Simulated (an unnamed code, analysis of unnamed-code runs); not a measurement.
# AlN (P6_3mc): V_Al-O_N, q = −1, part 2 of 2

Aim: the structure, spin and electronic states of V_Al-O_N in AlN (P6_3mc) with charge −1. The model is a cell of 192 host atoms with 1 site emptied and 1 O put on a site of the host.

unnamed code; plane-wave PAW DFT, PBE; relaxation and single points of a defect supercell at fixed charge in a uniform background.

So far: Starting point; Geometry, PBE.

## 3. Single point

Level of this step: plane-wave PAW DFT, PBE; single point of a charged defect supercell on the structure relaxed with PBE (unnamed code).

This run also reports how far each state near the gap is spread, and the spin density at the nuclei.

The input, qm1_M1.point/input.yaml:

```yaml
crystal:
  checkpoint: "../qm1_M1.relax_smeared.run"
  host: checkpoint
total_charge: -1
basis:
  ecutwfc: 420
  xc_grid: 2
hamiltonian:
  xc: pbe
kpoints:
  mp_grid: { grid: [1, 1, 1] }
magnetization:
  spin_polarized: true
  initial_magnetization: 1
  spin_locking: { lock_magnetization: hard }
scf:
  occupations: { method: fermi_dirac, width: 0.01 }
  max_iter: 80
output:
  forces: true
  eigenvalues: true
  charged_corrections:
    epsilon: [4.48, 4.48, 4.7]
    static_epsilon: [8.29, 8.29, 9.84]
    defect_position: [0.416667, 0.333333, 0.499]
  eigenstates: { localisation: true }
  populations: true
  efg: {}
  band_densities: [{ bands: [v1, v1] }, { bands: [c1, c1] }]
  write_density: true
  write_potential: true
  volumetric_format: npy
  elf: true
checkpoint:
  read: "../qm1_M1.relax_smeared.run"
  write: "../qm1_M1.point.run"
  compress: false
  write_wavefunctions: false
  write_every: 100000
```

Launch:

```console
dft run input.yaml --threads 4 --pin off --max-ram 18841MiB --backend cpu --events-out ev --progress --plain --runs-dir out
```

Numbers of over 12 decimals in the logs are rounded to 6 here.

Log:

```text
[...]
crystal.checkpoint: the structure is that of <dir>, a `relax` run, at its step 7: its result, under pbe at a charge of -1 e; 191 atoms read, 0 with a starting moment; crystal.structure_sha256 for this input is
[...]
Crystal: 191 atoms, lattice volume = 2043.865 Å³
Basis set: ecut = 420 eV, 39903 PW (Γ), exchange–correlation on 180×180×216 points (8 copies of the dense FFT grid, shifted against one another)
Bands: 575, of which v1, the nominal top of the filled ones, is band 384 counted from 1 (383 counted from 0)
Symmetry: 1 space group operations
[...]
k-points: 1
[...]
Stability of the state it starts from, as read at its close in the collinear treatment: not read negative (Ritz values of 1 − χ₀K, real part plus size of imaginary part, from 1.1 to 1.4, by its mixing steps under no symmetry); [...]
Starting moments: Σ|m| = 1 μB on 191 of 191 sites; this step starts from the density that it was given
[...]
SCF iter   1: F=—  HF=-88358.336353 eV  |F-HF|=—  |Δ(HF+E_count)|=         —  Δρ=3.15e-7 (↑8.29e-8 ↓3.15e-7)  dr2=4.56e-9  dr2_m=4.25e-10  M=1.000 μB ∫|m|=1.092 μB  β_m=0.30  ethr=1.88e-12  ⟨swp⟩=3.0  Hψ=2654  notcnv=0
[...]
SCF iter   3: F=-88358.336353 eV  HF=-88358.336353 eV  |F-HF|=2.91e-10  |Δ(HF+E_count)|=   1.54e-9  Δρ=1.01e-7 (↑4.99e-8 ↓1.01e-7)  dr2=5.52e-10  dr2_m=4.16e-11  M=1.000 μB ∫|m|=1.092 μB  ethr=1.00e-12  ⟨swp⟩=6.0  Hψ=4049  notcnv=0
SCF 1 converged in 3 iterations: F = -88358.336353 eV  dr2 = 5.52e-10
[...]
SCF converged after 3 iterations
[...]
Magnetization: 1.0000 μB (384.0000 up, 383.0000 down)
Absolute magnetization: 1.0945 μB (∫|ρ↑−ρ↓|, with the PAW one-centre terms)
[...]
Per-site moments (μB) at R_I (Å): [(-4.572190062473689e-7, 0.784299), (-3.3453788370613535e-6, 0.781381), (0.000636701, 0.783947), [... 188 left out ...]
Free energy (F): -88358.336353 eV
[...]
Internal energy: -88358.325464 eV  (E = F + TS)
E sigma→0 (E₀):  -88358.330908 eV
Entropy (-TS):   -0.010889 eV (-0.057 meV/atom)
Fermi energy:    7.965329 (↑ 9.252601, ↓ 7.965329) eV
[...]
--- Forces (eV/Å), atoms counted from 1 ---
  atom   1  Al     0.00053651    -0.00005613    -0.00049005
  atom   2  Al     0.00000775    -0.00092894    -0.00036349
  [... 51 atoms left out ...]
  atom  54  Al     0.00040623    -0.00145773     0.00001606
  atom  55  O     -0.00050895     0.00051381     0.00012463
  [... 6 atoms left out ...]
  atom  62  Al     0.00167784    -0.00087630    -0.00430151
  [... 1 atom left out ...]
  atom  64  N     -0.00159031     0.00044391     0.00025274
  atom  65  Al    -0.00024457     0.00032009     0.00091124
  atom  66  N      0.00007149    -0.00055591     0.00160350
  atom  67  N     -0.00187536     0.00049279     0.00143410
  [... 41 atoms left out ...]
  atom 109  Al     0.00137028     0.00044016     0.00367770
  [... 3 atoms left out ...]
  atom 113  Al     0.00132391     0.00059992    -0.00093026
  atom 114  N     -0.00053965    -0.00030310    -0.00002750
  [... 77 atoms left out ...]
  max |Σ_I F_I| component: 5.70e-4 eV/Å
--- PAW observables at the nuclei: V_zz in 10²¹ V/m², potentials from the cell's mean, atoms counted from 1 ---
  [... 106 lines on atoms farther from the defect left out ...]
  atom  54  Al V_zz =    -2.375472   η = 0.1658   by run symmetry: allowed
            electrostatic potential = -1231.281746 V   contact ρ = 10081.499167 e/Å³   contact ρ_s (e/Å³): all electrons -0.027399, valence -0.027761
  atom  55  O  V_zz =    -6.081174   η = 0.0258   by run symmetry: allowed
[...]
atom  62  Al V_zz =    -1.377480   η = 0.2292   by run symmetry: allowed
[...]
atom  64  N  V_zz =    +0.314629   η = 0.7557   by run symmetry: allowed
[...]
atom  65  Al V_zz =    -2.404258   η = 0.5438   by run symmetry: allowed
[...]
atom  66  N  V_zz =    +3.224911   η = 0.1454   by run symmetry: allowed
[...]
atom  67  N  V_zz =    +0.456603   η = 0.1870   by run symmetry: allowed
[...]
atom 109  Al V_zz =    -1.359382   η = 0.2317   by run symmetry: allowed
[...]
atom 113  Al V_zz =    -2.403861   η = 0.5395   by run symmetry: allowed
[...]
atom 114  N  V_zz =    +3.303232   η = 0.1421   by run symmetry: allowed
[...]
F Makov-Payne    = n/a  (the rows are of the electrons' constant alone; dft place-levels tells what screens the charge)
[...]
--- Band table (eV) ---
[...]
--- Löwdin populations: 191 sites ---
  site symbol       q [e]    m [muB]
     0     Al      1.9103    -0.0000
     1     Al      1.9131    -0.0000
  [... 51 atoms left out ...]
    53     Al      1.9113    -0.0020
    54      O      6.8098     0.0003
  [... 6 atoms left out ...]
    61     Al      1.9101    -0.0051
  [... 1 atom left out ...]
    63      N      6.0310     0.0068
    64     Al      1.9038    -0.0030
    65      N      5.9252     0.3597
    66      N      6.0118     0.1377
  [... 41 atoms left out ...]
   108     Al      1.9100    -0.0051
  [... 3 atoms left out ...]
   112     Al      1.9038    -0.0031
   113      N      5.9227     0.3655
  [... 77 atoms left out ...]
  spilling = 0.008049 (of n_electrons = 767.000000)
--- Band densities, each state counted as filled ---
  window                                       electrons  max residual (eV)  cut levels
  bands: [v1, v1]                    1.000000 + 1.000000             1.5e-8           0
  bands: [c1, c1]                    1.000000 + 1.000000             1.5e-6           0
```

It took 84 s on 4 threads of Arm Neoverse V2, shared host; peak memory 5.5 GiB; 5.5 min of CPU time.

States next to the filling edge at the first k-point, on the run's own zero (eigenstates.tsv). The participation number counts the atoms that a state is spread over, of 191; bands count from 0.

| spin | band | energy (eV) | occupation | participation | largest share on | share |
| --- | --- | --- | --- | --- | --- | --- |
| down | 377 | 6.570 | 1.00 | 61.2 | N67 | 0.06 |
| down | 378 | 6.672 | 1.00 | 40.9 | N67 | 0.10 |
| down | 379 | 6.673 | 1.00 | 68.4 | N67 | 0.05 |
| down | 380 | 6.831 | 1.00 | 109.5 | N66 | 0.02 |
| down | 381 | 7.266 | 1.00 | 7.9 | N66 | 0.21 |
| down | 382 | 7.954 | 0.77 | 4.1 | N67 | 0.46 |
| down | 383 | 7.977 | 0.23 | 4.0 | N114 | 0.36 |
| down | 384 | 10.886 | 0.00 | 186.8 | O55 | 0.01 |
| down | 385 | 11.727 | 0.00 | 153.6 | Al50 | 0.01 |
| down | 386 | 11.755 | 0.00 | 155.2 | Al164 | 0.01 |
| down | 387 | 11.771 | 0.00 | 163.9 | Al37 | 0.01 |
| up | 378 | 6.633 | 1.00 | 71.9 | N114 | 0.04 |
| up | 379 | 6.649 | 1.00 | 51.3 | N67 | 0.08 |
| up | 380 | 6.817 | 1.00 | 103.3 | N114 | 0.03 |
| up | 381 | 6.833 | 1.00 | 12.2 | N114 | 0.19 |
| up | 382 | 7.289 | 1.00 | 4.6 | N66 | 0.33 |
| up | 383 | 7.623 | 1.00 | 3.1 | N67 | 0.56 |
| up | 384 | 10.882 | 0.00 | 186.9 | O55 | 0.01 |
| up | 385 | 11.727 | 0.00 | 153.6 | Al50 | 0.01 |
| up | 386 | 11.753 | 0.00 | 155.3 | Al164 | 0.01 |
| up | 387 | 11.771 | 0.00 | 162.7 | Al37 | 0.01 |
| up | 388 | 11.779 | 0.00 | 162.0 | Al34 | 0.01 |

Löwdin populations of the atoms near the centre, and their excess over far atoms of the same element, which can also hold differences between inequivalent host sites (the log counts sites from 0):

| atom | distance from the centre (Å) | electrons | excess |
| --- | --- | --- | --- |
| N66 | 2.11 | 5.925 | -0.107 |
| N114 | 2.11 | 5.923 | -0.109 |
| N67 | 2.18 | 6.012 | -0.020 |
| O55 | 2.19 | 6.810 | - |
| Al62 | 3.07 | 1.910 | 0.000 |
| Al109 | 3.07 | 1.910 | -0.001 |
| Al65 | 3.08 | 1.904 | -0.007 |
| Al113 | 3.08 | 1.904 | -0.007 |

The largest moments in the atoms' spheres: N114 0.24, N66 0.23, N67 0.09, N162 0.03, N19 0.03, N174 0.01 μB.

Isotropic hyperfine couplings from the contact spin densities (Fermi contact term with core polarisation, no dipolar part), the largest:

| atom | isotope | distance from the centre (Å) | contact spin density (e/Å³) | A (MHz) |
| --- | --- | --- | --- | --- |
| N114 | 14N | 2.11 | 0.276 | 13.2 |
| N66 | 14N | 2.11 | 0.272 | 13.0 |
| Al112 | 27Al | 3.11 | -0.0738 | -12.7 |
| Al17 | 27Al | 3.11 | -0.0726 | -12.5 |
| Al124 | 27Al | 3.12 | -0.0705 | -12.2 |
| Al76 | 27Al | 3.12 | -0.0694 | -12.0 |
| Al109 | 27Al | 3.07 | -0.0626 | -10.8 |
| Al62 | 27Al | 3.07 | -0.0617 | -10.7 |
| Al160 | 27Al | 6.26 | -0.0293 | -5.1 |
| Al54 | 27Al | 3.09 | -0.0274 | -4.7 |

Spin density in the ac plane at fractional y = 0.333, through the centre, with atoms of Al and N within 0.45 Å of it.

Ten even steps from '0' (0.00 e/Å³) to '9' (0.12 e/Å³), each cell a mean:
```
00000000000000000000000000000000000
00000000000000000000000000000000000
00000000000000000000000000000000000
00000000000000000000000000000000000
00000000000000000000000000000000000
00000000000000000000000000000000000
00000000000000110000000000000000000
00000000000002761000000000000000000
00000000000002971000000000000000000
00000000000002651000000000000000000
00000000000000000000000000000000000
00000000000000000000000000000000000
00000000001100000111000000000000000
00000000000100000010000000000000000
00000000000000000000000000000000000
00000000000000000000000000000000000
00000000000000000000000000000000000
00000000000000000000000000000000000
00000000000000000000000000000000000
00000000000000000000000000000000000
00000000000000000000000000000000000
00000000000000000000000000000000000
00000000000000000000000000000000000
00000000000000000000000000000000000
```
Columns run along a (12.5 Å), rows up along c (15.1 Å). Atoms in or near the plane, at fractional coordinates: Al at (0.17, 0.17), N at (0.17, 0.29), Al at (0.17, 0.50), N at (0.17, 0.63), Al at (0.17, 0.83), N at (0.17, 0.96), Al at (0.42, 0.17), N at (0.42, 0.29), N at (0.42, 0.64), Al at (0.42, 0.83), N at (0.42, 0.96), Al at (0.67, 0.17), N at (0.67, 0.29), Al at (0.67, 0.50) and more.

Electrostatic potential energy in the ac plane at fractional y = 0.333, through the centre, with atoms of Al and N within 0.45 Å of it. With pseudopotentials it is smooth inside the atoms' cores, unlike the true potential.

Values in eV, 13 rows by 16 columns, each cell a mean:
```
  5   5 -29 -12   5   5 -29 -12   5   5 -29 -13   5   5 -29 -12
  9   5  -2  -1   9   6  -2   0   9   6  -2  -1   9   5  -2  -1
  8   4  -3  -2   8   3  -3  -3   8   4  -3  -2   8   4  -3  -3
  7   8   9   9   7   8   8   9   8   8   9   9   7   8   9   9
  2   4 -22  -9   3   4 -28 -12   3   4 -22  -9   2   4 -22  -9
  9   8  -8  -1  10  12  10  12  12   8  -8  -1   9   8  -8  -1
  8   2  -3  -4   9  13  13  13  12   2  -2  -4   8   2  -3  -5
  9   9   5   7  10  12  13  12  11   9   5   7   9   9   5   7
  1   4  -6   1   2   4  -6   0   2   4  -6   1   1   4  -7   0
  8   7 -19  -6   9   7 -18  -6   9   7 -19  -7   8   7 -18  -6
  8   3  -3  -4   8   3  -3  -4   8   3  -3  -4   8   3  -3  -4
  9   7  -1   1   9   7  -1   2   9   7  -1   1   9   7  -1   1
  3   6   7   8   4   6   8   8   4   6   7   8   4   6   7   8
```
Columns run along a (12.5 Å; values clipped at the 3rd and 97th percentile), rows up along c (15.1 Å). Atoms in or near the plane, at fractional coordinates: Al at (0.17, 0.17), N at (0.17, 0.29), Al at (0.17, 0.50), N at (0.17, 0.63), Al at (0.17, 0.83), N at (0.17, 0.96), Al at (0.42, 0.17), N at (0.42, 0.29), N at (0.42, 0.64), Al at (0.42, 0.83), N at (0.42, 0.96), Al at (0.67, 0.17), N at (0.67, 0.29), Al at (0.67, 0.50) and more.

ELF in the ac plane at fractional y = 0.333, through the centre, with atoms of Al and N within 0.45 Å of it. It is the smooth field of the valence electrons, not physical close to the nuclei.

Values, 13 rows by 16 columns, each cell a mean:
```
0.34 0.61 0.58 0.73 0.35 0.62 0.58 0.73 0.36 0.60 0.59 0.73 0.35 0.60 0.58 0.74
0.23 0.28 0.45 0.38 0.23 0.28 0.49 0.41 0.23 0.28 0.44 0.39 0.23 0.28 0.45 0.39
0.69 0.61 0.09 0.28 0.68 0.58 0.08 0.25 0.67 0.61 0.09 0.28 0.69 0.62 0.09 0.28
0.30 0.27 0.23 0.23 0.27 0.29 0.40 0.36 0.27 0.25 0.23 0.23 0.30 0.27 0.23 0.23
0.35 0.62 0.58 0.73 0.34 0.65 0.58 0.74 0.38 0.59 0.59 0.72 0.36 0.60 0.58 0.73
0.18 0.35 0.68 0.61 0.18 0.24 0.52 0.44 0.14 0.36 0.68 0.61 0.19 0.34 0.68 0.61
0.62 0.54 0.05 0.20 0.58 0.29 0.03 0.09 0.45 0.51 0.06 0.22 0.62 0.54 0.05 0.21
0.48 0.39 0.11 0.23 0.49 0.29 0.07 0.11 0.43 0.41 0.13 0.20 0.48 0.39 0.12 0.21
0.28 0.48 0.60 0.61 0.28 0.49 0.62 0.65 0.29 0.46 0.59 0.62 0.28 0.47 0.60 0.63
0.26 0.51 0.65 0.71 0.27 0.50 0.66 0.71 0.27 0.50 0.65 0.71 0.27 0.49 0.66 0.71
0.41 0.36 0.20 0.23 0.41 0.36 0.19 0.23 0.41 0.36 0.20 0.23 0.41 0.36 0.19 0.23
0.63 0.55 0.11 0.28 0.63 0.55 0.11 0.28 0.63 0.55 0.11 0.27 0.63 0.55 0.11 0.27
0.23 0.32 0.44 0.41 0.24 0.31 0.42 0.40 0.24 0.31 0.44 0.42 0.24 0.31 0.44 0.41
```
Columns run along a (12.5 Å), rows up along c (15.1 Å). Atoms in or near the plane, at fractional coordinates: Al at (0.17, 0.17), N at (0.17, 0.29), Al at (0.17, 0.50), N at (0.17, 0.63), Al at (0.17, 0.83), N at (0.17, 0.96), Al at (0.42, 0.17), N at (0.42, 0.29), N at (0.42, 0.64), Al at (0.42, 0.83), N at (0.42, 0.96), Al at (0.67, 0.17), N at (0.67, 0.29), Al at (0.67, 0.50) and more.

From the caveats of place-levels on the PBE run of this state at the zone centre alone, each cut to its opening words:

- charge −1 (1 μB): it parts from the run at its places by a charge that spreads by about 2.8 Å along one vector (2.6 Å or more is wide), by its potential at epsilon [4.48, 4.48, [...]
- charge −1 (1 μB): its only k-point is the zone centre, where a defect's energies can be off by tenths of an eV or more

## 4. Results

* charge: −1
* total moment: 1.00 μB, locked in the input
* energy gained in the first finished relaxation of this state as set up: 6.10 eV, from the randomly displaced start
* largest displacement from the ideal sites: 0.29 Å
* atoms nearest to the centre: N 2.11, N 2.11, N 2.18, O 2.19, Al 3.07, Al 3.07, Al 3.08, Al 3.08, Al 3.09, N 3.09, Al 3.10, Al 3.11, Al 3.11, Al 3.12 Å
* states at the filling edge: filled in part
* largest moment in an atom's sphere: 0.24 μB on N114; 1 other comes within a tenth of that

In words: At charge −1 the cell relaxes by 6.10 eV from its start (a figure that depends in part on that start) in its first finished relaxation; after the last one (PBE) atoms stand up to 0.29 Å from the ideal sites. place-levels (PBE) holds charge −1 at 1 μB. The energy fell by 6.097 eV from the randomly displaced start; against the sites as typed, O55 ends farthest off, by 0.29 Å. Against a neutral run at the same places, place-levels reads the difference in charge as wide (2.78 Å where it is widest against the cell, wide from 2.61 Å); the carrier so read can be that of either run. Under PBE at the zone centre alone, some levels at the filling edge are filled in part, under a smearing of 0.01 eV. What this leaves open: sampling at the zone centre alone can move energies of charged and open-shell states by tenths of an eV or more in cells of this size; PBE makes the gap too small and tends to spread out bound carriers.

[Logs are printed without paths, hosts, clocks, repeated set-up lines and the standing remarks that a program may print on its own settings, such as how far it seeks lower states.]

[Hosts, paths, dates, database ids (printed as entryN), source tags and the programs' standing remarks are cut or masked in the printed files.]

[A defect's name tells the site on which it was built; relaxed atoms can leave that site.]

[For some hosts the program warned that the k-mesh of the response run may be too coarse for force constants and the static dielectric constant; such warnings are not shown here.]
